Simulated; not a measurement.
# The substitutional impurity Tl_B in BP (F-43m) at charge +1

How does the lattice of BP (F-43m) respond to Tl_B at charge +1, and which states lie at the filling edge? The model is a cell of 54 host atoms with 1 B taken out and 1 Tl put in.

Calculated with an electronic-structure code; plane-wave PAW DFT, r2SCAN; relaxation and single points of a defect supercell at fixed charge in a uniform background.

## (1) Starting point

The cell holds 54 atoms: 26 B, 27 P and 1 Tl. Cell: a = 9.623 Å, b = 9.623 Å, c = 9.623 Å, α = 60.0°, β = 60.0°, γ = 60.0°. It derives from BP (space group F-43m). Nearest the centre at fractional (0.667, 0.333, 0.667): Tl47 at 0.00 Å, P22 at 1.96 Å, P40 at 1.96 Å, P24 at 1.96 Å, P28 at 1.96 Å, B41 at 3.21 Å, B35 at 3.21 Å, B29 at 3.21 Å. The cell carries charge +1.

The host's dielectric constants go in as inputs: 9.31 for the electrons alone, 9.42 with the ions, computed on the host (DFPT, PBEsol, on the r2SCAN cell), and a cell off the functional's own equilibrium shifts the ionic part.

The cell's shortest repeat is 9.6 Å.

The run is spin-polarised, with the moment locked to 1 μB.

## (2) Relaxing the atoms, r2SCAN

Each atom starts 0.05 Å or so off its site in a random direction: a symmetric start keeps its symmetry, and would miss off-centre moves and Jahn–Teller distortions. Forces are taken on a 2×2×2 shifted mesh. The cell holds 1 electron fewer than the neutral one, with a uniform background that keeps it neutral on the whole. The electron count is odd, so at least one spin is unpaired; this run locks the moment at 1 μB.

qp1_M1.relax/input.yaml reads:

```yaml
crystal:
  lattice:
    - [0.0, 6.80455623, 6.80455623]
    - [6.80455623, 0.0, 6.80455623]
    - [6.80455623, 6.80455623, 0.0]
  atoms:
    - { symbol: B, position: [0.0, 0.0, 0.0] }
    - { symbol: P, position: [0.25, 0.25, 0.25] }
    - { symbol: B, position: [0.0, 0.0, 0.33333333] }
    - { symbol: P, position: [0.25, 0.25, 0.58333333] }
    - { symbol: B, position: [0.0, 0.0, 0.66666667] }
    - { symbol: P, position: [0.25, 0.25, 0.91666667] }
    - { symbol: B, position: [0.0, 0.33333333, 0.0] }
    - { symbol: P, position: [0.25, 0.58333333, 0.25] }
    - { symbol: B, position: [0.0, 0.33333333, 0.33333333] }
    - { symbol: P, position: [0.25, 0.58333333, 0.58333333] }
    - { symbol: B, position: [0.0, 0.33333333, 0.66666667] }
    - { symbol: P, position: [0.25, 0.58333333, 0.91666667] }
    - { symbol: B, position: [0.0, 0.66666667, 0.0] }
    - { symbol: P, position: [0.25, 0.91666667, 0.25] }
    - { symbol: B, position: [0.0, 0.66666667, 0.33333333] }
    - { symbol: P, position: [0.25, 0.91666667, 0.58333333] }
    - { symbol: B, position: [0.0, 0.66666667, 0.66666667] }
    - { symbol: P, position: [0.25, 0.91666667, 0.91666667] }
    - { symbol: B, position: [0.33333333, 0.0, 0.0] }
    - { symbol: P, position: [0.58333333, 0.25, 0.25] }
    - { symbol: B, position: [0.33333333, 0.0, 0.33333333] }
    - { symbol: P, position: [0.58333333, 0.25, 0.58333333] }
    - { symbol: B, position: [0.33333333, 0.0, 0.66666667] }
    - { symbol: P, position: [0.58333333, 0.25, 0.91666667] }
    - { symbol: B, position: [0.33333333, 0.33333333, 0.0] }
    - { symbol: P, position: [0.58333333, 0.58333333, 0.25] }
    - { symbol: B, position: [0.33333333, 0.33333333, 0.33333333] }
    - { symbol: P, position: [0.58333333, 0.58333333, 0.58333333] }
    - { symbol: B, position: [0.33333333, 0.33333333, 0.66666667] }
    - { symbol: P, position: [0.58333333, 0.58333333, 0.91666667] }
    - { symbol: B, position: [0.33333333, 0.66666667, 0.0] }
    - { symbol: P, position: [0.58333333, 0.91666667, 0.25] }
    - { symbol: B, position: [0.33333333, 0.66666667, 0.33333333] }
    - { symbol: P, position: [0.58333333, 0.91666667, 0.58333333] }
    - { symbol: B, position: [0.33333333, 0.66666667, 0.66666667] }
    - { symbol: P, position: [0.58333333, 0.91666667, 0.91666667] }
    - { symbol: B, position: [0.66666667, 0.0, 0.0] }
    - { symbol: P, position: [0.91666667, 0.25, 0.25] }
    - { symbol: B, position: [0.66666667, 0.0, 0.33333333] }
    - { symbol: P, position: [0.91666667, 0.25, 0.58333333] }
    - { symbol: B, position: [0.66666667, 0.0, 0.66666667] }
    - { symbol: P, position: [0.91666667, 0.25, 0.91666667] }
    - { symbol: B, position: [0.66666667, 0.33333333, 0.0] }
    - { symbol: P, position: [0.91666667, 0.58333333, 0.25] }
    - { symbol: B, position: [0.66666667, 0.33333333, 0.33333333] }
    - { symbol: P, position: [0.91666667, 0.58333333, 0.58333333] }
    - { symbol: Tl, position: [0.66666667, 0.33333333, 0.66666667] }
    - { symbol: P, position: [0.91666667, 0.58333333, 0.91666667] }
    - { symbol: B, position: [0.66666667, 0.66666667, 0.0] }
    - { symbol: P, position: [0.91666667, 0.91666667, 0.25] }
    - { symbol: B, position: [0.66666667, 0.66666667, 0.33333333] }
    - { symbol: P, position: [0.91666667, 0.91666667, 0.58333333] }
    - { symbol: B, position: [0.66666667, 0.66666667, 0.66666667] }
    - { symbol: P, position: [0.91666667, 0.91666667, 0.91666667] }
  host:
    repeats: [3, 3, 3]
    atoms:
      - { symbol: B, position: [0.0, 0.0, 0.0] }
      - { symbol: P, position: [0.75, 0.75, 0.75] }
total_charge: 1
basis:
  ecutwfc: 500
  xc_grid: 2
hamiltonian:
  xc: r2scan
  pseudopotentials: { kind: paw, paw: { folder: soft_1 } }
kpoints:
  mp_grid: { grid: [2, 2, 2], shift: [0.5, 0.5, 0.5] }
magnetization:
  spin_polarized: true
  initial_magnetization: 1
  spin_locking: { lock_magnetization: hard }
scf:
  occupations: { method: fixed }
  max_iter: 100
output:
  forces: true
  charged_corrections:
    epsilon: 9.31
    static_epsilon: 9.42
    defect_position: [0.666667, 0.333333, 0.666667]
relax:
  f_tol: 0.02
  max_steps: 80
  random_displacement: { amplitude: 0.05, seed: 8995 }
checkpoint:
  write: "../qp1_M1.relax.run"
  compress: false
  write_wavefunctions: true
  write_every: 100000
```

Command:

```bash
> dft run input.yaml --threads 4 --pin off --max-ram 7536MiB --backend cpu --events-out ev --progress --plain --runs-dir out
```

Numbers of over 12 decimals in the logs are rounded to 6 here.

The log of the run:

```text
[... repeated set-up lines and file paths are left out, and long positions are rounded to six places ...]
Warning: This run holds its total moment fixed (magnetization.spin_locking.lock_magnetization: hard) and mixes its density by anderson or broyden (scf.mixing.algorithm, typed or taken by auto). [...]
Engine: dft, aarch64-unknown-linux-gnu
Pseudopotentials: kind: paw
Pseudopotential: B, paw, valence charge 3, recommended cutoff 500 eV (meta_gga), soft_1/B.paw
Pseudopotential: P, paw, valence charge 5, recommended cutoff 500 eV (meta_gga), soft_1/P.paw
Pseudopotential: Tl, paw, valence charge 13, recommended cutoff 500 eV (meta_gga), soft_1/Tl.paw
Functional definition: r2SCAN
  parameter k0 = 0.174
  parameter k1 = 0.065
  parameter a1 = 4.9479
  exchange = r2scan_x(k0 = k0, k1 = k1, a1 = a1)
  correlation = r2scan_c
Crystal: 54 atoms, lattice volume = 630.129 Å³
Basis set: ecut = 500 eV, 16049 PW (Γ), exchange–correlation on 144×144×144 points (8 copies of the dense FFT grid, shifted against one another)
Bands: 167, of which v1, the nominal top of the filled ones, is band 113 counted from 1 (112 counted from 0)
Symmetry: 1 space group operations
k-points: 4 of 8 (time reversal used)
Non-local potential: B, projectors of the file, l = 0: 2, l = 1: 2, l = 2: 1
Non-local potential: P, projectors of the file, l = 0: 2, l = 1: 2, l = 2: 1
Non-local potential: Tl, projectors of the file, l = 0: 2, l = 1: 2, l = 2: 2, l = 3: 1
PAW form: soft (Blöchl's): semilocal exchange-correlation on the pseudo side does not see the compensation charge
PAW frozen core: B, regenerated for the run's functional (the file was generated under x = pbe(κ = 0.804, μ = 0.219515), c = pbe(β = 0.066725))
PAW frozen core: P, regenerated for the run's functional (the file was generated under x = pbe(κ = 0.804, μ = 0.219515), c = pbe(β = 0.066725))
PAW frozen core: Tl, regenerated for the run's functional (the file was generated under x = pbe(κ = 0.804, μ = 0.219515), c = pbe(β = 0.066725))
PAW one-centre angular grid: B, 302 points (default); XC on 223 of its mesh's 2233 points in the sphere
PAW one-centre angular grid: P, 302 points (default); XC on 160 Gauss nodes
PAW one-centre angular grid: Tl, 590 points (default); XC on 160 Gauss nodes
Initial density: superposition of atomic densities (chi_scale 0.1, normalization cell, long waves kept (reshape's long-wave potential 0.14 eV rms))
Starting moments: Σ|m| = 1 μB on 54 of 54 sites
Initial wavefunctions: pseudopotential atomic-orbital guess
Functional: x = r2scan, c = r2scan; τ floored in thin density (d = 2e-4 eV/Å³)
SCF iter   1: F=—  HF=-36054.977643 eV  |F-HF|=—  |Δ(HF+E_count)|=         —  Δρ=4.23e-2 (↑4.23e-2 ↓4.14e-2)  dr2=4.82e1  dr2_τ=1.38e0  dr2_m=4.13e-3  M=1.000 μB ∫|m|=1.001 μB  β_m=1.20  ethr=3.10e-3  ⟨swp⟩=7.1  Hψ=5303  notcnv=0  defer=396
preconditioner: auto → Resta (q_TF=auto, 2.298 Å⁻¹)  ε∞=4.3  [insulator: Δε(μ)=0.255 eV  Ē_g=12.177 eV  n_scr=136 (ndim 8)  ℏωp=22.2 eV  f_vac=0.000  ε∞_Penn≈4.3]
spin=Collinear: Resta preconditioning applied to the charge; magnetization (m = ρ↑ − ρ↓) channel mixes plain (no charge-response kernel on spin).
SCF iter   2: F=—  HF=-36048.654083 eV  |F-HF|=—  |Δ(HF+E_count)|=    6.32e0  Δρ=2.93e-2 (↑2.93e-2 ↓2.91e-2)  dr2=2.20e1  dr2_τ=4.74e-2  dr2_m=1.76e-4  M=1.000 μB ∫|m|=1.059 μB  β_m=1.20  ethr=3.10e-3  ⟨swp⟩=2.0  Hψ=2053  notcnv=0  defer=407  κ⁻¹=1.0e0(r=1)
SCF iter   3: F=—  HF=-36045.506326 eV  |F-HF|=—  |Δ(HF+E_count)|=    3.15e0  Δρ=1.03e-2 (↑1.02e-2 ↓1.03e-2)  dr2=2.42e0  dr2_τ=9.53e-3  dr2_m=2.31e-4  M=1.000 μB ∫|m|=1.097 μB  β_m=1.20  ethr=3.10e-3  ⟨swp⟩=3.1  Hψ=1889  notcnv=0  defer=415  κ⁻¹=6.2e-2(r=2)
SCF iter   4: F=—  HF=-36045.419605 eV  |F-HF|=—  |Δ(HF+E_count)|=   8.67e-2  Δρ=5.10e-3 (↑5.10e-3 ↓5.07e-3)  dr2=6.82e-1  dr2_τ=1.92e-3  dr2_m=3.82e-5  M=1.000 μB ∫|m|=1.066 μB  β_m=1.20  ethr=1.08e-3  ⟨swp⟩=3.0  Hψ=1832  notcnv=0  defer=418  κ⁻¹=7.2e-3(r=3)
SCF iter   5: F=—  HF=-36045.395279 eV  |F-HF|=—  |Δ(HF+E_count)|=   2.43e-2  Δρ=1.02e-3 (↑9.59e-4 ↓1.02e-3)  dr2=1.73e-2  dr2_τ=4.75e-4  dr2_m=1.45e-4  M=1.000 μB ∫|m|=1.045 μB  β_m=1.20  ethr=3.03e-4  ⟨swp⟩=4.0  Hψ=2264  notcnv=0  defer=419  κ⁻¹=9.0e-5(r=4)
SCF iter   6: F=—  HF=-36045.399061 eV  |F-HF|=—  |Δ(HF+E_count)|=   3.78e-3  Δρ=6.80e-4 (↑6.80e-4 ↓6.55e-4)  dr2=5.98e-3  dr2_τ=1.33e-4  dr2_m=9.39e-6  M=1.000 μB ∫|m|=1.065 μB  β_m=1.20  ethr=7.68e-6  ⟨swp⟩=3.2  Hψ=1839  notcnv=0  defer=420  κ⁻¹=7.2e-5(r=5)
SCF iter   7: F=—  HF=-36045.401871 eV  |F-HF|=—  |Δ(HF+E_count)|=   2.81e-3  Δρ=2.27e-4 (↑2.27e-4 ↓2.16e-4)  dr2=6.79e-4  dr2_τ=1.21e-5  dr2_m=1.74e-5  M=1.000 μB ∫|m|=1.071 μB  β_m=1.20  ethr=2.66e-6  ⟨swp⟩=2.1  Hψ=2247  notcnv=0  defer=420  κ⁻¹=1.1e-5(r=6)
SCF iter   8: F=—  HF=-36045.402238 eV  |F-HF|=—  |Δ(HF+E_count)|=   3.68e-4  Δρ=9.47e-5 (↑9.46e-5 ↓9.47e-5)  dr2=1.36e-4  dr2_τ=1.21e-6  dr2_m=9.29e-7  M=1.000 μB ∫|m|=1.063 μB  β_m=1.20  ethr=3.02e-7  ⟨swp⟩=3.0  Hψ=2112  notcnv=0  defer=420  κ⁻¹=5.0e-6(r=7)
SCF iter   9: F=—  HF=-36045.402320 eV  |F-HF|=—  |Δ(HF+E_count)|=   8.17e-5  Δρ=2.31e-5 (↑2.31e-5 ↓2.18e-5)  dr2=6.95e-6  dr2_τ=2.14e-7  dr2_m=5.90e-7  M=1.000 μB ∫|m|=1.061 μB  β_m=1.20  ethr=4.44e-9  ⟨swp⟩=4.0  Hψ=4978  notcnv=0  κ⁻¹=3.2e-7(r=8)
SCF iter  10: F=—  HF=-36045.402320 eV  |F-HF|=—  |Δ(HF+E_count)|=   1.44e-7  Δρ=1.06e-5 (↑1.04e-5 ↓1.06e-5)  dr2=1.62e-6  dr2_τ=1.01e-7  dr2_m=3.30e-8  M=1.000 μB ∫|m|=1.062 μB  β_m=1.20  ethr=3.09e-9  ⟨swp⟩=4.0  Hψ=3619  notcnv=0  κ⁻¹=1.0e-7(r=8)
SCF iter  11: F=-36045.402319 eV  HF=-36045.402319 eV  |F-HF|=1.54e-7  |Δ(HF+E_count)|=   1.39e-6  Δρ=4.80e-6 (↑4.80e-6 ↓4.57e-6)  dr2=2.73e-7  dr2_τ=2.31e-8  dr2_m=1.35e-8  M=1.000 μB ∫|m|=1.063 μB  ethr=7.20e-10  ⟨swp⟩=3.5  Hψ=3183  notcnv=0
SCF 1 converged in 11 iterations: F = -36045.402319 eV  dr2 = 2.73e-7
  greatest PAW one-centre occupation: 0.955 electrons in one spin orbital (limit 2), on the Tl atom at site 46 (counted from 0), in its partial waves of l = 2
relax step   1: F+E_penalty+E_count = -36045.40231863 eV  Δ(F+E_penalty+E_count) = +0.000e0 eV  max|allowed force component| = 1.235e1 eV/Å  Δτ_max = 0.0000 Å  (11 SCF iters, dr2 threshold 1.00e-5 eV, accepted)
[... the SCF cycles and remarks between the steps are left out from here to the last step ...]
relax step   2: F+E_penalty+E_count = -36054.37018531 eV  Δ(F+E_penalty+E_count) = -8.968e0 eV  max|allowed force component| = 4.818e0 eV/Å  Δτ_max = 0.1990 Å  (7 SCF iters, dr2 threshold 1.00e-4 eV, accepted)
[...]
relax step   9: F+E_penalty+E_count = -36057.66748937 eV  Δ(F+E_penalty+E_count) = -5.519e-6 eV  max|allowed force component| = 9.141e-4 eV/Å  Δτ_max = 0.0010 Å  (7 SCF iters, accepted)
relax step  10: F+E_penalty+E_count = -36057.66748971 eV  Δ(F+E_penalty+E_count) = -3.391e-7 eV  max|allowed force component| = 7.514e-4 eV/Å  Δτ_max = 0.0001 Å  (5 SCF iters, accepted)
SCF iter   1: F=—  HF=-36057.667490 eV  |F-HF|=—  |Δ(HF+E_count)|=         —  Δρ=8.53e-6 (↑3.08e-6 ↓8.53e-6)  dr2=1.24e-6  dr2_τ=1.16e-7  dr2_m=7.61e-8  M=1.000 μB ∫|m|=1.080 μB  β_m=1.20  ethr=2.25e-9  ⟨swp⟩=4.6  Hψ=3613  notcnv=0  defer=420
SCF iter   2: F=—  HF=-36057.667490 eV  |F-HF|=—  |Δ(HF+E_count)|=   4.65e-7  Δρ=6.29e-6 (↑3.62e-6 ↓6.29e-6)  dr2=1.04e-6  dr2_τ=1.07e-9  dr2_m=1.37e-8  M=1.000 μB ∫|m|=1.080 μB  β_m=1.20  ethr=5.52e-10  ⟨swp⟩=2.0  Hψ=2212  notcnv=0  defer=420  κ⁻¹=1.0e0(r=1)
SCF iter   3: F=—  HF=-36057.667490 eV  |F-HF|=—  |Δ(HF+E_count)|=   1.46e-7  Δρ=3.09e-6 (↑3.09e-6 ↓2.36e-6)  dr2=2.28e-7  dr2_τ=6.65e-10  dr2_m=1.19e-9  M=1.000 μB ∫|m|=1.080 μB  β_m=1.20  ethr=4.63e-10  ⟨swp⟩=2.5  Hψ=1832  notcnv=0  defer=420  κ⁻¹=3.9e-1(r=2)
SCF iter   4: F=—  HF=-36057.667490 eV  |F-HF|=—  |Δ(HF+E_count)|=   1.84e-8  Δρ=1.29e-6 (↑1.29e-6 ↓1.18e-6)  dr2=3.93e-8  dr2_τ=3.02e-10  dr2_m=4.19e-9  M=1.000 μB ∫|m|=1.080 μB  β_m=1.20  ethr=4.44e-11  ⟨swp⟩=5.0  Hψ=3592  notcnv=0  κ⁻¹=1.5e-2(r=3)
SCF iter   5: F=-36057.667490 eV  HF=-36057.667490 eV  |F-HF|=6.04e-10  |Δ(HF+E_count)|=   1.26e-8  Δρ=8.00e-7 (↑6.53e-7 ↓8.00e-7)  dr2=8.69e-9  dr2_τ=2.53e-11  dr2_m=1.27e-10  M=1.000 μB ∫|m|=1.080 μB  ethr=1.75e-11  ⟨swp⟩=4.6  Hψ=3641  notcnv=0
SCF 11 converged in 5 iterations: F = -36057.667490 eV  dr2 = 8.69e-9
relax step  11: F+E_penalty+E_count = -36057.66749005 eV  Δ(F+E_penalty+E_count) = -3.453e-7 eV  max|allowed force component| = 7.029e-4 eV/Å  Δτ_max = 0.0001 Å  (5 SCF iters, accepted)
NSCF: frozen V_eff on 4 k-points
the band table was solved once a step of the walk had ended and its energy, with any forces and stress, was formed, with the checks that follow a solve (8109 applications of the Hamiltonian). They found nothing against the state; [...]
iter 1 solved again at ethr=3.86e-12 eV; its pass at ethr=3.10e-3 eV (dr2=8.69e-9 eV) is discarded
SCF iter   1: F=—  HF=-36057.667490 eV  |F-HF|=—  |Δ(HF+E_count)|=         —  Δρ=7.99e-7 (↑6.53e-7 ↓7.99e-7)  dr2=8.68e-9  dr2_τ=2.52e-11  dr2_m=1.26e-10  M=1.000 μB ∫|m|=1.080 μB  β_m=1.20  ethr=3.86e-12  ⟨swp⟩=1.0  Hψ=3736  notcnv=0
SCF iter   2: F=-36057.667490 eV  HF=-36057.667490 eV  |F-HF|=5.17e-10  |Δ(HF+E_count)|=  5.75e-10  Δρ=6.24e-7 (↑5.25e-7 ↓6.24e-7)  dr2=5.68e-9  dr2_τ=1.29e-11  dr2_m=3.86e-11  M=1.000 μB ∫|m|=1.080 μB  ethr=3.86e-12  ⟨swp⟩=2.8  Hψ=2274  notcnv=0
SCF 12 converged in 2 iterations: F = -36057.667490 eV  dr2 = 5.68e-9
NSCF: frozen V_eff on 4 k-points
the band table was solved once a step of the walk had ended and its energy, with any forces and stress, was formed, with the checks that follow a solve (4962 applications of the Hamiltonian). They found nothing against the state; [...]
SCF converged after 2 iterations
Stability not checked: this state was not tested for a lower state beside it, because the mixer in use, unlike msr1, does not test its closes by its own steps (another_mixer; see scf.mixing.algorithm and scf.lower_state_search)
Magnetization: 1.0000 μB (113.0000 up, 112.0000 down)
Absolute magnetization: 1.0847 μB (∫|ρ↑−ρ↓|, with the PAW one-centre terms)
Spin contamination: 0.0018 ħ² per cell (⟨S²⟩ above its minimum at these occupations)
Per-site moments (μB) at R_I (Å): [(0.00118535, 0.807671), (0.022045, 0.796377), (0.0015818, 0.808131), [... 51 left out ...]
Free energy (F): -36057.667490 eV
Harris-Foulkes:  -36057.667490 eV  (|F-HF|=5.17e-10)
Internal energy: -36057.667490 eV  (E = F + TS)
E sigma→0 (E₀):  -36057.667490 eV
Fermi energy:    10.043809 (↑ 9.893960, ↓ 10.043809) eV
--- Per-component energies (eV) ---
  E_band       = 573.855804
  E_kinetic    = 3493.915672
  E_local      = -2630.986137  (includes V_loc(G=0)·N_el)
  E_nonlocal   = 1357.946445
  E_hartree    = 885.898924
  E_xc         = -2882.426762
  E_vxc        = -3035.973448  (∫ρ·V_xc dr)
  E_paw        = -27567.524461  (= ΣΔE_a)
  E_vpaw       = -523.821242  (= ΣTr[D̂ρ^β])
  E_aug_tail   = -0.000009  (compensation charges beyond the density's cutoff)
  E_vtau       = 140.976715  (kinetic-family band-sum trace: ∫τ·v_τ [+ j·A + Jᵃ·Aᵃ] dr)
  E_ewald      = -8712.598477
  E_core_change = -1.892685  (= ΣΔE_core)
  E_smearing   = -0.000000  (= −TS)
  E_closure    = 0.000000  (closes the sum)
  E_deformation_potential = 16.757567  (in the stress; not in F)
  Σ components = -36057.667490   (vs F -36057.667490, Δ=0.00e0)
--- Forces (eV/Å), atoms counted from 1 ---
  atom   1  B      0.00004300    -0.00000473    -0.00003903
  atom   2  P      0.00009745     0.00062695    -0.00027942
  [... 19 atoms left out ...]
  atom  22  P      0.00025041     0.00007054    -0.00054071
  [... 1 atom left out ...]
  atom  24  P      0.00023840     0.00022156    -0.00072550
  atom  25  B     -0.00053310    -0.00046605     0.00069608
  [... 2 atoms left out ...]
  atom  28  P      0.00015469     0.00011828    -0.00069708
  atom  29  B     -0.00002909     0.00004237     0.00029589
  [... 5 atoms left out ...]
  atom  35  B      0.00005487    -0.00018020     0.00033773
  [... 4 atoms left out ...]
  atom  40  P      0.00008061     0.00047223    -0.00034409
  atom  41  B      0.00006075    -0.00015673     0.00017206
  [... 3 atoms left out ...]
  atom  45  B     -0.00011249    -0.00012504     0.00042650
  [... 1 atom left out ...]
  atom  47  Tl    -0.00031221    -0.00053205     0.00054538
  [... 7 atoms left out ...]
  max |Σ_I F_I| component: 1.45e-3 eV/Å
--- Charged-cell corrections in eV (Makov–Payne, q = +1.000 e, ε = 9.420) ---
  F (periodic)     = -36057.667490  (uncorrected; the corrections below are reported, never added to it)
  E_corr1          = +0.257494  (monopole, q²α_M/2εL)
  F Makov-Payne    = -36057.409996  (F + E_corr1; no measured alignment; for a localised charge, not one spread in a band: unchecked)
  no potential alignment in this run, which stands beside a crystal: run the host's input off dft write-host-input, and read the two finished runs by dft place-levels (neither reads a slab, a wire or a sheet, whose cell leaves a vacuum)
--- Band table (eV; the first three rows and the last of 8) ---
  k-point 0 ↑: bands = ["-6.6184", "-5.6084", "-5.1300", "-5.1111", [... 159 left out ...] "15.9714", "16.2300", "16.2302", "16.2507"]
  k-point 1 ↑: bands = ["-6.2872", "-5.9323", "-5.5802", "-5.3470", [... 159 left out ...] "16.0551", "16.1808", "16.2302", "16.2613"]
  [... further k-points left out ...]
--- Relaxed structure (11 steps of the walk, 11 accepted, 0 SCFs on fresh bases) ---
  F+E_penalty+E_count = -36057.66749005 eV   max|allowed force component| = 7.029e-4 eV/Å
  atoms:
    - { symbol: B, position: [0.000553, -0.000257, 0.000619] }
    - { symbol: P, position: [0.250265, 0.250333, 0.249838] }
    [... 19 atoms left out ...]
    - { symbol: P, position: [0.568589, 0.234655, 0.568142] }
    [... 1 atom left out ...]
    - { symbol: P, position: [0.569236, 0.234837, 0.963392] }
    - { symbol: B, position: [0.327904, 0.334135, 0.004168] }
    [... 2 atoms left out ...]
    - { symbol: P, position: [0.569279, 0.629857, 0.568308] }
    - { symbol: B, position: [0.327452, 0.333496, 0.667047] }
    [... 5 atoms left out ...]
    - { symbol: B, position: [0.327971, 0.670497, 0.667714] }
    [... 4 atoms left out ...]
    - { symbol: P, position: [0.963457, 0.235189, 0.568617] }
    - { symbol: B, position: [0.666891, -0.005928, 0.667028] }
    [... 3 atoms left out ...]
    - { symbol: B, position: [0.666888, 0.333476, 0.327628] }
    [... 1 atom left out ...]
    - { symbol: Tl, position: [0.664746, 0.333081, 0.666841] }
    [... 7 atoms left out ...]
```

The job ended after 20 min (4 threads of Arm Neoverse N1, shared host; peak memory 3.7 GiB).

Relaxation path:

```csv
step,energy less that of the first step (eV),largest force component (eV/Å)
1,0.0000,12.3463
2,-8.9679,4.8178
3,-12.1935,0.4005
4,-12.1970,0.5222
5,-12.2631,0.0825
6,-12.2648,0.0496
7,-12.2651,0.0210
8,-12.2652,0.0048
9,-12.2652,0.0009
10,-12.2652,0.0008
11,-12.2652,0.0007
```

The atoms that moved most (Å, from the sites as typed, ahead of the random displacement, the mean shift of all atoms taken out):

```csv
atom,dx,dy,dz,length
P40,-0.203,0.215,0.216,0.366
P28,0.212,-0.201,0.219,0.365
P24,0.213,0.219,-0.201,0.365
P22,-0.210,-0.207,-0.207,0.360
B29,0.002,-0.041,-0.041,0.058
B41,-0.040,0.001,-0.041,0.057
B45,-0.040,-0.041,0.001,0.057
B43,0.038,0.037,0.004,0.053
```

The largest force component ends at 0.0007 eV/Å, within the tolerance of 0.02 eV/Å. The energy fell by 12.27 eV, counted from the randomly displaced start.

Neighbours of Tl47 at the end:

```csv
atom,distance (Å)
P22,2.304
P24,2.330
P28,2.332
P40,2.347
B29,3.243
B25,3.244
B35,3.244
B41,3.251
B45,3.252
B37,3.256
B5,3.257
B51,3.257
B9,3.259
B43,3.273
B53,3.274
B11,3.278
```

[end of part 1 of 2]

[Logs are printed without paths, hosts, clocks, repeated set-up lines and the standing remarks that a program may print on its own settings, such as how far it seeks lower states.]

[Hosts, paths, dates, database ids (printed as entryN), source tags and the programs' standing remarks are cut or masked in the printed files.]

[A defect's name tells the site on which it was built; relaxed atoms can leave that site.]

[For some hosts the program warned that the k-mesh of the response run may be too coarse for force constants and the static dielectric constant; such warnings are not shown here.]
